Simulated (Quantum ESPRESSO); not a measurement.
# The (100) face of bcc Li (8-atom slab): surface electronic structure, part 2 of 6

How far below the vacuum do the levels of the (100) face of bcc Li (8-atom slab) lie, and where along the normal do they sit?

Quantum ESPRESSO 7.5; DFT, PBEsol, plane waves, ultrasoft GBRV pseudopotentials, scalar-relativistic.

So far. Step 2 (Projected DOS and spectra): At the Fermi level the DOS is 0.50 states/eV a cell, and on the broadened curves Li 2p holds 90 % of the total there.

### Step 3. Relaxing the atoms

System of this step: Li. The cell holds 8 atoms: 8 Li. Its edges and angles: a = 3.509 Å, b = 3.509 Å, c = 25.283 Å, α = 90.0°, β = 90.0°, γ = 90.0°. It derives from Li. How the cell was made: stoichiometric; both faces alike. Regions: L1, 1 atom (1 Li); L2, 1 atom (1 Li); L3, 1 atom (1 Li); mid, 2 atoms (2 Li); rest, 3 atoms (3 Li). Vacuum lies along c.

The cut or typed positions aren't at rest, and spectra shift with geometry, so the relaxation comes first. 2 atoms are held to stand for the bulk.

The input, relax.in:

```
&control
  calculation = 'relax'
  prefix = 'pes'
  outdir = './tmp'
  pseudo_dir = './pp'
  tprnfor = .true.
  nstep = 45
  forc_conv_thr = 0.00117
/
&system
  ibrav = 0
  nat = 8
  ntyp = 1
  ecutwfc = 40.0
  ecutrho = 200.0
  occupations = 'smearing'
  nbnd = 20
  smearing = 'fd'
  degauss = 0.00367
/
&electrons
  conv_thr = 4.8e-08
  mixing_beta = 0.3
  electron_maxstep = 120
  mixing_mode = 'local-TF'
/
&ions
/
ATOMIC_SPECIES
Li 6.9400 li_pbesol_v1.4.uspp.F.UPF
CELL_PARAMETERS angstrom
 3.509300000 0.000000000 0.000000000
 0.000000000 3.509300000 0.000000000
 0.000000000 0.000000000 25.282550000
ATOMIC_POSITIONS crystal
Li 1.000000000 1.000000000 0.742905680
Li 0.500000000 0.500000000 0.673504057
Li 1.000000000 1.000000000 0.604102434
Li 0.500000000 0.500000000 0.534700811 0 0 0
Li 1.000000000 1.000000000 0.465299189 0 0 0
Li 0.500000000 0.500000000 0.395897566
Li 1.000000000 1.000000000 0.326495943
Li 0.500000000 0.500000000 0.257094320
K_POINTS automatic
8 8 1 0 0 0
```

On the command line:

```bash
> OMP_NUM_THREADS=1 mpirun -n 4 pw.x -nk 4 -in relax.in > relax.out
```

Log:

```text
[banner, memory and clock lines left out]
Program PWSCF v.7.5 starts

          URL

     Message from routine setup:
     using ibrav=0 with symmetry is DISCOURAGED, use correct ibrav instead

     G-vector sticks info

     bravais-lattice index     =            0
     lattice parameter (alat)  =       6.6316  a.u.
     unit-cell volume          =    2101.1568 (a.u.)^3
     number of atoms/cell      =            8
     number of atomic types    =            1
     number of electrons       =        24.00
     number of Kohn-Sham states=           20
     kinetic-energy cutoff     =      40.0000  Ry
     charge density cutoff     =     200.0000  Ry
     scf convergence threshold =      4.8E-08
     mixing beta               =       0.3000
     number of iterations used =            8  local-TF  mixing
     energy convergence thresh.=      1.0E-04
     force convergence thresh. =      1.2E-03
     Exchange-correlation= SLA  PW   PSX  PSC
                           (   1   4  10   8   0   0   0)
     nstep                     =           45

     celldm(1)=   6.631616  celldm(2)=   0.000000  celldm(3)=   0.000000
     celldm(4)=   0.000000  celldm(5)=   0.000000  celldm(6)=   0.000000

     crystal axes: (cart. coord. in units of alat)
               a(1) = (   1.000000   0.000000   0.000000 )
               a(2) = (   0.000000   1.000000   0.000000 )
               a(3) = (   0.000000   0.000000   7.204442 )

     reciprocal axes: (cart. coord. in units 2 pi/alat)
               b(1) = (  1.000000  0.000000  0.000000 )
               b(2) = (  0.000000  1.000000  0.000000 )
               b(3) = (  0.000000  0.000000  0.138803 )

     PseudoPot. # 1 for Li read from file:
     ./pp/li_pbesol_v1.4.uspp.F.UPF
     Pseudo is Ultrasoft, Zval =  3.0
     Generated by new atomic code, or converted to UPF format
     Using radial grid of  751 points,  5 beta functions with:
                l(1) =   0
                l(2) =   0
                l(3) =   0
                l(4) =   1
                l(5) =   1
     Q(r) pseudized with 10 coefficients,  rinner =    1.150   1.150   1.150

     atomic species   valence    mass     pseudopotential
     Li                3.00     6.94000     Li( 1.00)

     16 Sym. Ops., with inversion, found ( 8 have fractional translation)

   Cartesian axes

     site n.     atom                  positions (alat units)
         1        Li     tau(   1) = (   1.0000000   1.0000000   5.3522212  )
         2        Li     tau(   2) = (   0.5000000   0.5000000   4.8522212  )
         3        Li     tau(   3) = (   1.0000000   1.0000000   4.3522212  )
         4        Li     tau(   4) = (   0.5000000   0.5000000   3.8522212  )
         5        Li     tau(   5) = (   1.0000000   1.0000000   3.3522212  )
         6        Li     tau(   6) = (   0.5000000   0.5000000   2.8522212  )
         7        Li     tau(   7) = (   1.0000000   1.0000000   2.3522212  )
         8        Li     tau(   8) = (   0.5000000   0.5000000   1.8522212  )

     number of k points=    15  Fermi-Dirac smearing, width (Ry)=  0.0037
                       cart. coord. in units 2pi/alat
        k(    1) = (   0.0000000   0.0000000   0.0000000), wk =   0.0312500
        k(    2) = (   0.0000000   0.1250000   0.0000000), wk =   0.1250000
        k(    3) = (   0.0000000   0.2500000   0.0000000), wk =   0.1250000
        k(    4) = (   0.0000000   0.3750000   0.0000000), wk =   0.1250000
        k(    5) = (   0.0000000  -0.5000000   0.0000000), wk =   0.0625000
        k(    6) = (   0.1250000   0.1250000   0.0000000), wk =   0.1250000
        k(    7) = (   0.1250000   0.2500000   0.0000000), wk =   0.2500000
        k(    8) = (   0.1250000   0.3750000   0.0000000), wk =   0.2500000
        k(    9) = (   0.1250000  -0.5000000   0.0000000), wk =   0.1250000
        k(   10) = (   0.2500000   0.2500000   0.0000000), wk =   0.1250000
        k(   11) = (   0.2500000   0.3750000   0.0000000), wk =   0.2500000
        k(   12) = (   0.2500000  -0.5000000   0.0000000), wk =   0.1250000
        k(   13) = (   0.3750000   0.3750000   0.0000000), wk =   0.1250000
        k(   14) = (   0.3750000  -0.5000000   0.0000000), wk =   0.1250000
        k(   15) = (  -0.5000000  -0.5000000   0.0000000), wk =   0.0312500

     Dense  grid:   100287 G-vectors     FFT dimensions: (  30,  30, 216)

     Smooth grid:    71785 G-vectors     FFT dimensions: (  30,  30, 200)

     Initial potential from superposition of free atoms

     starting charge      20.3935, renormalised to      24.0000

     negative rho (up, down):  7.857E-05 0.000E+00
     Starting wfcs are   40 randomized atomic wfcs

     per-process dynamical memory:    73.6 Mb

     Self-consistent Calculation

     iteration #  1     ecut=    40.00 Ry     beta= 0.30
     Davidson diagonalization with overlap
     ethr =  1.00E-02,  avg # of iterations =  3.2

     negative rho (up, down):  1.316E-05 0.000E+00

     total energy              =    -115.48292737 Ry
     estimated scf accuracy    <       1.50790899 Ry

     iteration #  2     ecut=    40.00 Ry     beta= 0.30
     Davidson diagonalization with overlap
     ethr =  6.28E-03,  avg # of iterations =  1.0

     negative rho (up, down):  4.723E-07 0.000E+00

     total energy              =    -114.84487157 Ry
     estimated scf accuracy    <       0.97314451 Ry

     iteration #  3     ecut=    40.00 Ry     beta= 0.30
     Davidson diagonalization with overlap
     ethr =  4.05E-03,  avg # of iterations =  1.0

     negative rho (up, down):  2.661E-07 0.000E+00

     total energy              =    -114.88457976 Ry
     estimated scf accuracy    <       0.03492322 Ry

     iteration #  4     ecut=    40.00 Ry     beta= 0.30
     Davidson diagonalization with overlap
     ethr =  1.46E-04,  avg # of iterations =  3.3

     negative rho (up, down):  5.328E-06 0.000E+00

     total energy              =    -114.90600177 Ry
     estimated scf accuracy    <       0.01170188 Ry

     iteration #  5     ecut=    40.00 Ry     beta= 0.30
     Davidson diagonalization with overlap
     ethr =  4.88E-05,  avg # of iterations =  3.1

     negative rho (up, down):  3.818E-06 0.000E+00

     total energy              =    -114.90651346 Ry
     estimated scf accuracy    <       0.00110875 Ry

     iteration #  6     ecut=    40.00 Ry     beta= 0.30
     Davidson diagonalization with overlap
     ethr =  4.62E-06,  avg # of iterations =  9.0

     negative rho (up, down):  1.552E-06 0.000E+00

     total energy              =    -114.90661707 Ry
     estimated scf accuracy    <       0.00088149 Ry

[...]
Energy error            =      6.0E-05 Ry
     Gradient error          =      1.5E-03 Ry/Bohr

     number of scf cycles    =   7
     number of bfgs steps    =   6

     energy             old  =    -114.9066585921 Ry
     energy             new  =    -114.9067184132 Ry

     CASE: energy            _new < energy            _old

     new trust radius        =       0.0230123090 bohr
     new conv_thr            =       0.0000000005 Ry

ATOMIC_POSITIONS (crystal)
[...]
Li               0.5000000000        0.5000000000        0.5347008110    0   0   0
Li               1.0000000000        1.0000000000        0.4652991890    0   0   0
[...]
Li               1.0000000000        1.0000000000        0.3278717279
Li               0.5000000000        0.5000000000        0.2572927091

     XML data file
     NEW-OLD atomic charge density approx. for the potential

     negative rho (up, down):  2.130E-07 0.000E+00

     per-process dynamical memory:    92.7 Mb

     Self-consistent Calculation

[...]
negative rho (up, down):  2.793E-08 0.000E+00

[...]
negative rho (up, down):  1.124E-08 0.000E+00

[...]
total energy              =    -114.90677871 Ry
[...]
iteration #  4     ecut=    40.00 Ry     beta= 0.30
     Davidson diagonalization with overlap
     ethr =  5.24E-08,  avg # of iterations =  1.5

     total energy              =    -114.90677808 Ry
     estimated scf accuracy    <       0.00000554 Ry

     iteration #  5     ecut=    40.00 Ry     beta= 0.30
     Davidson diagonalization with overlap
     ethr =  2.31E-08,  avg # of iterations =  2.3

     total energy              =    -114.90677914 Ry
     estimated scf accuracy    <       0.00000219 Ry

     iteration #  6     ecut=    40.00 Ry     beta= 0.30
     Davidson diagonalization with overlap
     ethr =  9.13E-09,  avg # of iterations =  1.1

     total energy              =    -114.90677946 Ry
     estimated scf accuracy    <       0.00000036 Ry

     iteration #  7     ecut=    40.00 Ry     beta= 0.30
     Davidson diagonalization with overlap
     ethr =  1.51E-09,  avg # of iterations =  2.3

     negative rho (up, down):  1.321E-07 0.000E+00

     total energy              =    -114.90677956 Ry
     estimated scf accuracy    <       0.00000022 Ry

     iteration #  8     ecut=    40.00 Ry     beta= 0.30
     Davidson diagonalization with overlap
     ethr =  9.14E-10,  avg # of iterations =  2.0

     negative rho (up, down):  2.158E-07 0.000E+00

     total energy              =    -114.90677958 Ry
     estimated scf accuracy    <          9.8E-09 Ry

     iteration #  9     ecut=    40.00 Ry     beta= 0.30
     Davidson diagonalization with overlap
     ethr =  4.10E-11,  avg # of iterations =  3.8

     negative rho (up, down):  1.385E-07 0.000E+00

     total energy              =    -114.90677960 Ry
     estimated scf accuracy    <          2.4E-09 Ry

     iteration # 10     ecut=    40.00 Ry     beta= 0.30
     Davidson diagonalization with overlap
     ethr =  1.02E-11,  avg # of iterations =  1.5

     negative rho (up, down):  1.125E-07 0.000E+00

     total energy              =    -114.90677960 Ry
     estimated scf accuracy    <          1.7E-09 Ry

     iteration # 11     ecut=    40.00 Ry     beta= 0.30
     Davidson diagonalization with overlap
     ethr =  6.91E-12,  avg # of iterations =  1.5

     negative rho (up, down):  1.243E-07 0.000E+00

     End of self-consistent calculation

[...]
k = 0.0000 0.2500 0.0000 (  9021 PWs)   bands (ev):

[...]
k = 0.0000 0.3750 0.0000 (  8944 PWs)   bands (ev):

[...]
k = 0.0000-0.5000 0.0000 (  8966 PWs)   bands (ev):

[...]
k = 0.1250 0.1250 0.0000 (  9023 PWs)   bands (ev):

[...]
k = 0.1250 0.2500 0.0000 (  8995 PWs)   bands (ev):

[...]
k = 0.1250 0.3750 0.0000 (  8953 PWs)   bands (ev):

[...]
1.5286   1.6471   2.6624   3.1022

          k = 0.1250-0.5000 0.0000 (  8968 PWs)   bands (ev):

[...]
1.6039   1.6039   2.7962   2.7962

          k = 0.2500 0.2500 0.0000 (  8969 PWs)   bands (ev):

[...]
1.4637   2.1941   2.2584   2.9665

          k = 0.2500 0.3750 0.0000 (  8976 PWs)   bands (ev):

[...]
1.7012   1.9548   2.5286   2.9602

          k = 0.2500-0.5000 0.0000 (  8940 PWs)   bands (ev):

   -47.6290 -47.6290 -46.8866 -46.8866 -46.8703 -46.8703 -46.8373 -46.8373
    -1.3299  -1.3299  -0.9956  -0.9956  -0.4476  -0.4476   0.1340   0.1340
     1.9206   1.9206   2.9512   2.9512

          k = 0.3750 0.3750 0.0000 (  8976 PWs)   bands (ev):

   -47.6287 -47.6287 -46.8875 -46.8854 -46.8701 -46.8700 -46.8370 -46.8370
    -1.6444  -1.2934  -0.6964  -0.0618   0.0804   0.3530   0.9494   1.0855
     1.7096   2.0756   2.1582   2.3294

          k = 0.3750-0.5000 0.0000 (  8992 PWs)   bands (ev):

   -47.6286 -47.6286 -46.8862 -46.8862 -46.8699 -46.8699 -46.8369 -46.8369
    -0.7770  -0.7770  -0.4017  -0.4017   0.2347   0.2347   0.9791   0.9791
     2.2914   2.2914   2.8376   2.8443

          k =-0.5000-0.5000 0.0000 (  8996 PWs)   bands (ev):

   -47.6284 -47.6284 -46.8860 -46.8860 -46.8697 -46.8697 -46.8367 -46.8367
    -0.4346  -0.4346  -0.0194  -0.0194   0.7137   0.7137   1.7048   1.7048
     2.2219   2.2224   2.2912   2.2915

     the Fermi energy is    -0.7954 ev

!    total energy              =    -114.90677960 Ry
     estimated scf accuracy    <          5.4E-11 Ry
     smearing contrib. (-TS)   =      -0.00186380 Ry
     internal energy E=F+TS    =    -114.90491580 Ry

     The total energy is F=E-TS. E is the sum of the following terms:
     one-electron contribution =    -342.34211380 Ry
     hartree contribution      =     159.74810030 Ry
     xc contribution           =     -26.04969327 Ry
     ewald contribution        =      93.73879097 Ry

     convergence has been achieved in  11 iterations

     Forces acting on atoms (cartesian axes, Ry/au):

     atom    1 type  1   force =     0.00000000    0.00000000   -0.00099381
     atom    2 type  1   force =     0.00000000    0.00000000   -0.00087115
     atom    3 type  1   force =     0.00000000    0.00000000   -0.00030128
     atom    4 type  1   force =     0.00000000    0.00000000    0.00119874
     atom    5 type  1   force =     0.00000000    0.00000000   -0.00119874
     atom    6 type  1   force =     0.00000000    0.00000000    0.00030128
     atom    7 type  1   force =     0.00000000    0.00000000    0.00087115
     atom    8 type  1   force =     0.00000000    0.00000000    0.00099381

     Total force =     0.001917     Total SCF correction =     0.000006
     Energy error            =      6.1E-05 Ry
     Gradient error          =      9.9E-04 Ry/Bohr

     bfgs converged in   8 scf cycles and   7 bfgs steps
     (criteria: energy <  1.0E-04 Ry, force <  1.2E-03 Ry/Bohr)

     End of BFGS Geometry Optimization

     Final energy             =    -114.9067795973 Ry

     File ./tmp/pes.bfgs deleted, as requested
Begin final coordinates

ATOMIC_POSITIONS (crystal)
Li               1.0000000000        1.0000000000        0.7427072909
Li               0.5000000000        0.5000000000        0.6721282721
Li               1.0000000000        1.0000000000        0.6045781691
Li               0.5000000000        0.5000000000        0.5347008110    0   0   0
Li               1.0000000000        1.0000000000        0.4652991890    0   0   0
Li               0.5000000000        0.5000000000        0.3954218309
Li               1.0000000000        1.0000000000        0.3278717279
Li               0.5000000000        0.5000000000        0.2572927091
End final coordinates

     XML data file, charge density, pseudopotentials, collected wavefunctions

                                        0.00s GPU  (     990 calls)
```

Wall time 2.2 min (4 MPI ranks of Arm Neoverse V1, shared host); 8.9 min of CPU time.

The steps of the relaxation:

| step | energy less that of the first step (eV) | largest force (eV/Å) |
| --- | --- | --- |
| 1 | 0.0000 | 0.0708 |
| 2 | -0.0002 | 0.0693 |
| 3 | -0.0005 | 0.0662 |
| 4 | -0.0008 | 0.0628 |
| 5 | -0.0013 | 0.0578 |
| 6 | -0.0020 | 0.0503 |
| 7 | -0.0028 | 0.0391 |
| 8 | -0.0036 | 0.0308 |

The atoms that moved most (Å):

| atom | dx | dy | dz | length |
| --- | --- | --- | --- | --- |
| Li2 | 0.000 | 0.000 | -0.035 | 0.035 |
| Li7 | 0.000 | 0.000 | 0.035 | 0.035 |
| Li3 | 0.000 | 0.000 | 0.012 | 0.012 |
| Li6 | 0.000 | 0.000 | -0.012 | 0.012 |
| Li8 | 0.000 | 0.000 | 0.005 | 0.005 |
| Li1 | 0.000 | 0.000 | -0.005 | 0.005 |

Numbers from this step:

```yaml
free_energy: -1563.3864 eV
fermi_energy: -0.7954 eV
```

The relaxation ends 0.5 meV an atom lower, with a reported largest force of 0.031 eV/Å.

(Part 2 of 6 ends here.)

[Logs are printed without paths, hosts, clocks, repeated set-up lines and the standing remarks that a program may print on its own settings, such as how far it seeks lower states.]

[Hosts, paths, dates, database ids (printed as entryN), source tags and the programs' standing remarks are cut or masked in the printed files.]

[Maps of the electrostatic potential energy from the unnamed code leave out the sawtooth potential of an applied field or a dipole correction, so their vacuum need not be flat; work functions include it.]
